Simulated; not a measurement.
# Mg_Si in SiC (F-43m): charge-transition levels and formation energies

Charge states of Mg_Si in SiC (F-43m), set against the band edges. Model: a cell of 54 host atoms with 1 Si taken out and 1 Mg put in.

Method: place-levels on r2SCAN runs: charge-transition levels and formation energies with image-charge correction and potential alignment at the atomic sites; PAW set soft_1.

The experiments to compare with:

For SiC, cubic 3C zincblende (literature value), “Insight into the structural, elastic and electronic properties of a new orthorhombic 6O-SiC polytype” (2020, pmc:7200658) quotes earlier work: band gap (indirect gap) 2.4 eV [literature value; measurement temperature and method not stated].

## (1) The structure

The cell holds 54 atoms: 26 Si, 27 C and 1 Mg. Its edges and angles: a = 9.242 Å, b = 9.242 Å, c = 9.242 Å, α = 60.0°, β = 60.0°, γ = 60.0°. It derives from SiC (space group F-43m). Nearest the centre at fractional (0.333, 0.667, 0.667): Mg35 at 0.00 Å, C30 at 1.89 Å, C34 at 1.89 Å, C36 at 1.89 Å, C18 at 1.89 Å, Si25 at 3.08 Å, Si23 at 3.08 Å, Si13 at 3.08 Å.

Structure file:

```xyz
54
Lattice="0.0000 6.5349 6.5349 6.5349 0.0000 6.5349 6.5349 6.5349 0.0000" Properties=species:S:1:pos:R:3 pbc="T T T"
Si    0.0000    0.0000    0.0000
C     1.0891    1.0891    1.0891
Si    2.1783    2.1783    0.0000
C     3.2674    3.2674    1.0891
Si    4.3566    4.3566    0.0000
C     5.4457    5.4457    1.0891
Si    2.1783    0.0000    2.1783
C     3.2674    1.0891    3.2674
Si    4.3566    2.1783    2.1783
C     5.4457    3.2674    3.2674
Si    6.5349    4.3566    2.1783
C     7.6240    5.4457    3.2674
Si    4.3566    0.0000    4.3566
C     5.4457    1.0891    5.4457
Si    6.5349    2.1783    4.3566
C     7.6240    3.2674    5.4457
Si    8.7132    4.3566    4.3566
C     9.8023    5.4457    5.4457
Si    0.0000    2.1783    2.1783
C     1.0891    3.2674    3.2674
Si    2.1783    4.3566    2.1783
C     3.2674    5.4457    3.2674
Si    4.3566    6.5349    2.1783
C     5.4457    7.6240    3.2674
Si    2.1783    2.1783    4.3566
C     3.2674    3.2674    5.4457
Si    4.3566    4.3566    4.3566
C     5.4457    5.4457    5.4457
Si    6.5349    6.5349    4.3566
C     7.6240    7.6240    5.4457
Si    4.3566    2.1783    6.5349
C     5.4457    3.2674    7.6240
Si    6.5349    4.3566    6.5349
C     7.6240    5.4457    7.6240
Mg    8.7132    6.5349    6.5349
C     9.8023    7.6240    7.6240
Si    0.0000    4.3566    4.3566
C     1.0891    5.4457    5.4457
Si    2.1783    6.5349    4.3566
C     3.2674    7.6240    5.4457
Si    4.3566    8.7132    4.3566
C     5.4457    9.8023    5.4457
Si    2.1783    4.3566    6.5349
C     3.2674    5.4457    7.6240
Si    4.3566    6.5349    6.5349
C     5.4457    7.6240    7.6240
Si    6.5349    8.7132    6.5349
C     7.6240    9.8023    7.6240
Si    4.3566    4.3566    8.7132
C     5.4457    5.4457    9.8023
Si    6.5349    6.5349    8.7132
C     7.6240    7.6240    9.8023
Si    8.7132    8.7132    8.7132
C     9.8023    9.8023    9.8023
```

Known beforehand: the electronic dielectric constant, 7.06, and the static one, 10.43, computed on the host (DFPT, PBEsol, on the r2SCAN cell), and a cell off the functional's own equilibrium shifts the ionic part.

The cell's shortest repeat is 9.2 Å.

## (2) Charge states

A transition level is the Fermi level at which two charge states cost the same, so each charge needs its own total energy, at its own relaxed structure.

Each atom starts 0.05 Å or so off its site in a random direction: a symmetric start keeps its symmetry, and would miss off-centre moves and Jahn–Teller distortions. Forces are taken on a 2×2×2 shifted mesh. The cell holds 2 electrons more than the neutral one, with a uniform background that keeps it neutral on the whole.

The sampling was tested on the host first: at the k-points planned (1x1x1 shifted 0.25 0.25 0.25) its energy lies 0.119 eV an atom from the dense-mesh value, so the final energies take a denser sampling.

One state's input; the others differ in charge, spin, start and seed, and in occupations where the table says so.

The input, qm2.relax/input.yaml:

```yaml
crystal:
  lattice:
    - [0.0, 2.17829624, 2.17829624]
    - [2.17829624, 0.0, 2.17829624]
    - [2.17829624, 2.17829624, 0.0]
  atoms:
    - { symbol: Si, position: [0.0, 0.0, 0.0] }
    - { symbol: C, position: [0.25, 0.25, 0.25] }
  supercell: [3, 3, 3]
  defects: [{ substitution: { at: 34, symbol: Mg } }]
total_charge: -2
basis:
  ecutwfc: 500
  xc_grid: 2
hamiltonian:
  xc: r2scan
  pseudopotentials: { kind: paw, paw: { folder: soft_1 } }
kpoints:
  mp_grid: { grid: [2, 2, 2], shift: [0.5, 0.5, 0.5] }
scf:
  occupations: { method: fixed }
  max_iter: 80
output:
  forces: true
  charged_corrections: { epsilon: 7.06, static_epsilon: 10.43 }
relax:
  f_tol: 0.02
  max_steps: 80
  random_displacement: { amplitude: 0.05, seed: 660 }
checkpoint:
  write: "../qm2.relax.run"
  compress: false
  write_wavefunctions: true
  write_every: 100000
```

Started as:

```bash
> dft run input.yaml --threads 4 --pin off --max-ram 7536MiB --backend cpu --events-out ev --progress --plain --runs-dir out
```

The run of this state that the levels use, under r2SCAN:

The input, qm2.point/input.yaml:

```yaml
crystal:
  checkpoint: "../qm2.relax.run"
  host: checkpoint
total_charge: -2
basis:
  ecutwfc: 500
  xc_grid: 2
hamiltonian:
  xc: r2scan
  pseudopotentials: { kind: paw, paw: { folder: soft_1 } }
kpoints:
  mp_grid: { grid: [2, 2, 2], shift: [0.5, 0.5, 0.5] }
scf:
  occupations: { method: fixed }
  max_iter: 80
output:
  forces: true
  eigenvalues: true
  charged_corrections:
    epsilon: 7.06
    static_epsilon: 10.43
    defect_position: [0.333333, 0.666667, 0.666667]
  eigenstates: { localisation: true }
  populations: true
  band_densities: [{ bands: [v1, v1] }, { bands: [c1, c1] }]
  write_density: true
  write_potential: true
  volumetric_format: npy
checkpoint:
  read: "../qm2.relax.run"
  write: "../qm2.point.run"
  compress: false
  write_wavefunctions: false
  write_every: 100000
```

Relaxations under r2SCAN at a 2×2×2 shifted mesh; times on 4 threads of Arm Neoverse V1, shared host:

```csv
charge,moment (μB),occupations,outcome,steps,largest displacement against the far atoms (Å),time
−2,0,fixed,converged,5,0.16,2.1 min
−1,1,fixed,converged,9,0.20,11 min
0,0,fixed,converged,6,0.22,6.1 min
0,2,fixed,converged,6,0.20,6.3 min
+1,1,fixed,converged,8,0.23,7.7 min
+1,3,fixed,converged,6,0.22,6.4 min
```

Single points under r2SCAN at a 2×2×2 shifted mesh; times on 4 threads of Arm Neoverse V1, shared host:

```csv
charge,moment (μB),occupations,outcome,time
−2,0,fixed,converged,32 s
−1,1,fixed,converged,51 s
0,0,fixed,converged,36 s
0,2,fixed,converged,60 s
+1,1,fixed,converged,54 s
+1,3,fixed,converged,54 s
```

Distances (Å) from Mg35 to the nearest atoms after relaxation with r2SCAN:

```csv
charge,moment (μB),1.,2.,3.,4.,5.,6.
−2,0,C 2.05,C 2.05,C 2.05,C 2.05,Si 3.07,Si 3.07
−1,1,C 2.04,C 2.07,C 2.07,C 2.09,Si 3.06,Si 3.07
0,0,C 2.04,C 2.10,C 2.10,C 2.10,Si 3.07,Si 3.07
0,2,C 2.08,C 2.09,C 2.09,C 2.09,Si 3.09,Si 3.09
+1,1,C 2.11,C 2.11,C 2.11,C 2.11,Si 3.09,Si 3.09
+1,3,C 2.11,C 2.11,C 2.11,C 2.11,Si 3.10,Si 3.10
```

## (3) Placing the levels, r2SCAN

A charged cell interacts with its images and the background, and its potential has another zero than the host's. place-levels removes the first by a point-charge model, screened by the static dielectric constant since the ions have relaxed around the charge, and the second by comparing potentials at atoms far from the defect.

The host is a run of the defect-free crystal in the same cutoffs, grids and k-points, so that basis and sampling errors cancel in part in the differences. The host is run in a cell of 2 atoms on a matching mesh. Its band edges are searched through the zone by a band path, so the gap is smaller than, or equal to, that on the mesh. Chemical potentials are energies per atom of Si (diamond) and Mg (hcp), run with the same functional and cutoff.

The input, levels.point.yaml:

```yaml
host:
  run: host.point.run
states: [qm2.point.run, qm1_M1.point.run, q0.point.run, q0_M2.point.run, qp1_M1.point.run, qp1_M3.point.run]
geometry_from:
  qm2.point.run: qm2.relax.run
  qm1_M1.point.run: qm1_M1.relax.run
  q0.point.run: q0.relax.run
  q0_M2.point.run: q0_M2.relax.run
  qp1_M1.point.run: qp1_M1.relax.run
  qp1_M3.point.run: qp1_M3.relax.run
  host.point.run: host.relax.run
chemical_potentials:
  Si:
    energy: -639.06578
    dataset: <sha256 of the dataset>
  Mg:
    energy: -1926.407918
    dataset: "<sha256 of the dataset>"
```

Started as:

```bash
> dft place-levels levels.point.yaml -- --threads 4 --pin off --max-ram 7536MiB
```

Numbers of over 12 decimals in the logs are rounded to 6 here.

Log:

```text
[... repeated set-up lines and file paths are left out, and long positions are rounded to six places ...]
(+1/0) 0.036 eV beneath the valence edge, in the valence band
(0/-1) 0.796 eV above the valence edge, 0.914 eV under the conduction edge
(-1/-2) 1.207 eV above the valence edge, 0.503 eV under the conduction edge
formation energy of charge +1: +4.434 eV with the Fermi level at the valence edge
formation energy of charge 0: +4.398 eV with the Fermi level at the valence edge
formation energy of charge -1: +5.193 eV with the Fermi level at the valence edge
formation energy of charge -2: +6.400 eV with the Fermi level at the valence edge
  edges by r2scan, gap 1.710 eV; the host is sampled to repeats of 18.48 Å
  the defect's cells are sampled to repeats of 18.48 Å, like sampling
  charge +1: -25358.2031 eV with its correction of +0.075 eV, at epsilon 10.43, aligned at sites: -0.1667 eV, mean over 19 atomic sites at or beyond 4.62 Å from the defect at [0.3333, 0.6667, 0.6667], with +0.000000 for the charge's moments and without [...]
  charge 0: +0.000 eV for its dipole among its images, +0.000 omitted
  charge -1: -25338.6885 eV with its correction of +0.273 eV, at epsilon 10.43, aligned at sites: -0.0310 eV, mean over 19 atomic sites at or beyond 4.62 Å from the defect at [0.3333, 0.6667, 0.6667], with +0.000000 for the charge's moments and without [...]
  charge -2: -25328.1038 eV with its correction of +0.922 eV, at epsilon 10.43, aligned at sites: +0.0233 eV, mean over 19 atomic sites at or beyond 4.62 Å from the defect at [0.3333, 0.6667, 0.6667], with +0.000000 for the charge's moments and without [...]
  charge +1: states[5] (qp1_M3.point.run) stands 0.122 eV higher, with a moment of 3.00 μB against 1.00
  charge 0: states[2] (q0.point.run) stands 0.333 eV higher, with a moment of 0.00 μB against 2.00
  of states[4] (qp1_M1.point.run): how wide its charge is, is not read beside other atoms or cores, and a band state would take no correction. [...]
  of states[3] (q0_M2.point.run): stability_check_not_made
  of states[1] (qm1_M1.point.run): how wide its charge is, is not read beside other atoms or cores, and a band state would take no correction. [...]
  of states[0] (qm2.point.run): how wide its charge is, is not read beside other atoms or cores, and a band state would take no correction. [...]
  of states[5] (qp1_M3.point.run): how wide its charge is, is not read beside other atoms or cores, and a band state would take no correction. [...]
  of states[2] (q0.point.run): the far atoms show a dipole or second moment of the defect's charge, for which the correction takes or leaves out 0.187 eV: further moments aren't read, and the relaxed atoms' own pattern can pass for one, so compare a larger [...]
```

It took 0.35 s on 4 threads of Arm Neoverse V1, shared host.

Levels between the charges placed, in eV above the valence top:

```csv
,gap (eV),(+1/0),(0/−1),(−1/−2)
r2SCAN,1.71,-0.04,0.80,1.21
```

Corrections by state:

```csv
charge,moment (μB),image terms and alignment (eV),band filling (eV),ε used,"over the lowest of its charge, as the program ranks them, band filling apart (eV)"
+1,1.0,0.075,-,10.43,0.000
0,2.0,0.000,-,-,0.000
−1,1.0,0.273,-,10.43,0.000
−2,0.0,0.922,-,10.43,0.000
+1,3.0,0.116,-,10.43,0.122
0,0.0,0.000,-,-,0.333
```

From the program's caveats on the states, each cut to its opening words:

- charge +1 (1 μB), −1 (1 μB), −2, +1 (3 μB): how wide its charge is, is not read beside other atoms or cores, and a band state would take no correction
- charge +1 (1 μB): its alignment with the host at atomic sites is doubtful: the mean over the far sites moves by -0.1573 eV from their farther parts to their nearer, more than [...]
- charge +1 (1 μB), −1 (1 μB), 0: filled levels lie above empty ones at the fixed electron count
- charge +1 (1 μB), 0 (2 μB), −1 (1 μB), +1 (3 μB): flagged: stability check not made
- charge −1 (1 μB): its alignment with the host at atomic sites is doubtful: the mean over the far sites moves by +0.1641 eV from their farther parts to their nearer, more than [...]
- charge −2: its alignment with the host at atomic sites is doubtful: the mean over the far sites moves by +0.3175 eV from their farther parts to their nearer, more than [...]
- charge +1 (3 μB): its alignment with the host at atomic sites is doubtful: the mean over the far sites moves by -0.1108 eV from their farther parts to their nearer, more than [...]
- charge 0: the far atoms show a dipole or second moment of the defect's charge, for which the correction takes or leaves out 0.187 eV: further moments aren't read, and [...]

Chemical potentials of the elements' reference phases, run alike. Formation energies (elemental references), with the Fermi level at the valence top and at the conduction bottom (gap 1.71 eV):

```csv
charge,at valence top (eV),at conduction bottom (eV),correction included (eV)
+1,4.43,6.14,0.08
0,4.40,4.40,0.00
−1,5.19,3.48,0.27
−2,6.40,2.98,0.92
```

| Fermi level (eV) | lowest formation energy (eV) |
| --- | --- |
| 0.00 | 4.40 |
| 0.16 | 4.40 |
| 0.31 | 4.40 |
| 0.47 | 4.40 |
| 0.62 | 4.40 |
| 0.78 | 4.40 |
| 0.93 | 4.26 |
| 1.09 | 4.10 |
| 1.24 | 3.91 |
| 1.40 | 3.60 |
| 1.55 | 3.29 |
| 1.71 | 2.98 |

Transition levels lie at 0.80 eV (0/−1) and 1.21 eV (−1/−2) above the valence top.

## (4) Summary of results

```
gap of the host                                                             : 1.71 eV (r2SCAN)
level (plus 1/0)                                                            : 0.04 eV below the valence top
level (0/minus 1)                                                           : 0.80 eV above the valence top
level (minus 1/minus 2)                                                     : 1.21 eV above the valence top
lowest of the charges placed, just above the valence top (0.02 eV)          : 0
lowest of the charges placed, just below the conduction bottom (0.02 eV)    : −2
lowest formation energy at mid-gap of the charges run, elemental references : 4.34 eV
```

**Reading.** Of the charges placed (−2, −1, 0 and +1), the lowest changes at 0.80 eV (0/−1) and 1.21 eV (−1/−2) above the valence top, in a gap of 1.71 eV. (−1/−2) lies nearer to a band edge than the share of the finite-size correction in it (0.65 eV), and that correction holds for a localised charge alone. (+1/0) lies 0.04 eV from a band edge, less than the doubt on such levels. Charges below −2 were not placed, so these runs say nothing of levels that involve them. States placed: +1 at 1 μB and 3 μB; 0 at 2 μB and 0 μB; −1 at 1 μB; −2 at 0 μB. Other spin states or structures, where not listed, weren't placed. Mg is taken at its element; compounds, which aren't counted here, bound the chemical potentials and would shift these formation energies. The program doubts the alignment of potentials for at least one state, a sign that the cell is small. Limits: r2SCAN makes the gap too small and tends to spread out bound carriers.

Calculation against experiment:

| quantity | measured | r2SCAN |
| --- | --- | --- |
| band gap (least gap of the host) (eV) | 2.4 | 1.71 (-0.69 eV) |

Measured values from pmc:7200658 (2020).

How well it matches: The band gap is off by -0.69 eV: a clear miss. Local and semilocal functionals usually give gaps below the measured ones. Zero-point and thermal motion shift the measured gap.

[Logs are printed without paths, hosts, clocks, repeated set-up lines and the standing remarks that a program may print on its own settings, such as how far it seeks lower states.]

[Hosts, paths, dates, database ids (printed as entryN), source tags and the programs' standing remarks are cut or masked in the printed files.]

[Where a table of states has a column of steps, it counts the stored structures, which are thinned; the runs took as many ionic steps or more.]

[A defect's name tells the site on which it was built; relaxed atoms can leave that site.]

[For some hosts the program warned that the k-mesh of the response run may be too coarse for force constants and the static dielectric constant; such warnings are not shown here.]
